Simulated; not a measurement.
All by the program, PBE, independent particles, with spin-orbit coupling, without spin polarisation; meshes and broadenings differ.

Question: Order these by static polarisability along x, highest first.
A. MoSeS sheet (P3m1), 3.1 Å² an atom
B. SnS2 sheet (P-4m2), 4.8 Å² an atom
C. MoS2 sheet (P-6m2), 2.9 Å² an atom
D. Ga2SeS sheet (P3m1), 3.0 Å² an atom

Answer: A (8.00 Å), C (7.34 Å), D (4.51 Å), B (2.52 Å).

For reference: MoS2 sheet, least direct gap 1.60 eV, static polarisability 7.34 Å, strongest peak along the first axis at 2.87 eV; MoSeS sheet, least direct gap 1.47 eV, static polarisability 8.00 Å, strongest peak along the first axis at 2.91 eV; SnS2 sheet, least direct gap 1.68 eV, static polarisability 2.52 Å, strongest peak along the first axis at 4.88 eV; Ga2SeS sheet, least direct gap 2.09 eV, static polarisability 4.51 Å, strongest peak along the first axis at 4.66 eV.

Cells made by substitution are models, which may or may not match a known phase.

Measured cost of this study's runs, whether or not they are used above (cutoff 420 eV), on shared hosts:

| run | level | formula | atoms | k-mesh | dense mesh | hardware | wall time |
| --- | --- | --- | --- | --- | --- | --- | --- |
| cell relaxation | PBE | MoS2 | 3 | 10×10×1 | – | 4 threads of AMD EPYC 7R43 (Zen 3) | 6.2 s |
| SCF and bands | PBE | MoS2 | 3 | 10×10×1 | – | 4 threads of AMD EPYC 7R43 (Zen 3) | 2.7 s |
| SCF and optical response | PBE, spin-orbit | MoS2 | 3 | 10×10×1 | 18×18×1 | 4 threads of AMD EPYC 7R43 (Zen 3) | 1.8 min |
| cell relaxation | PBE | MoSeS | 3 | 9×9×1 | – | 4 threads of Intel Xeon Platinum 8259CL at 2.50GHz (Skylake/Cascade Lake) | 18 s |
| SCF and bands | PBE | MoSeS | 3 | 9×9×1 | – | 4 threads of Intel Xeon Platinum 8259CL at 2.50GHz (Skylake/Cascade Lake) | 10 s |
| SCF and optical response | PBE, spin-orbit | MoSeS | 3 | 9×9×1 | 18×18×1 | 4 threads of Intel Xeon Platinum 8259CL at 2.50GHz (Skylake/Cascade Lake) | 4.1 min |
| cell relaxation | PBE | SnS2 | 3 | 7×7×1 | – | 4 threads of Intel Xeon 6975P-C (Granite Rapids) | 6.7 s |
| SCF and bands | PBE | SnS2 | 3 | 7×7×1 | – | 4 threads of Intel Xeon 6975P-C (Granite Rapids) | 3.1 s |
| SCF and optical response | PBE, spin-orbit | SnS2 | 3 | 7×7×1 | 12×12×1 | 4 threads of Intel Xeon 6975P-C (Granite Rapids) | 66 s |
| cell relaxation | PBE | Ga2SeS | 4 | 8×8×1 | – | 4 threads of AMD EPYC 9R45 (Zen 5) | 4.6 s |
| SCF and bands | PBE | Ga2SeS | 4 | 8×8×1 | – | 4 threads of AMD EPYC 9R45 (Zen 5) | 3.5 s |
| SCF and optical response | PBE, spin-orbit | Ga2SeS | 4 | 8×8×1 | 15×15×1 | 4 threads of AMD EPYC 9R45 (Zen 5) | 3.5 min |
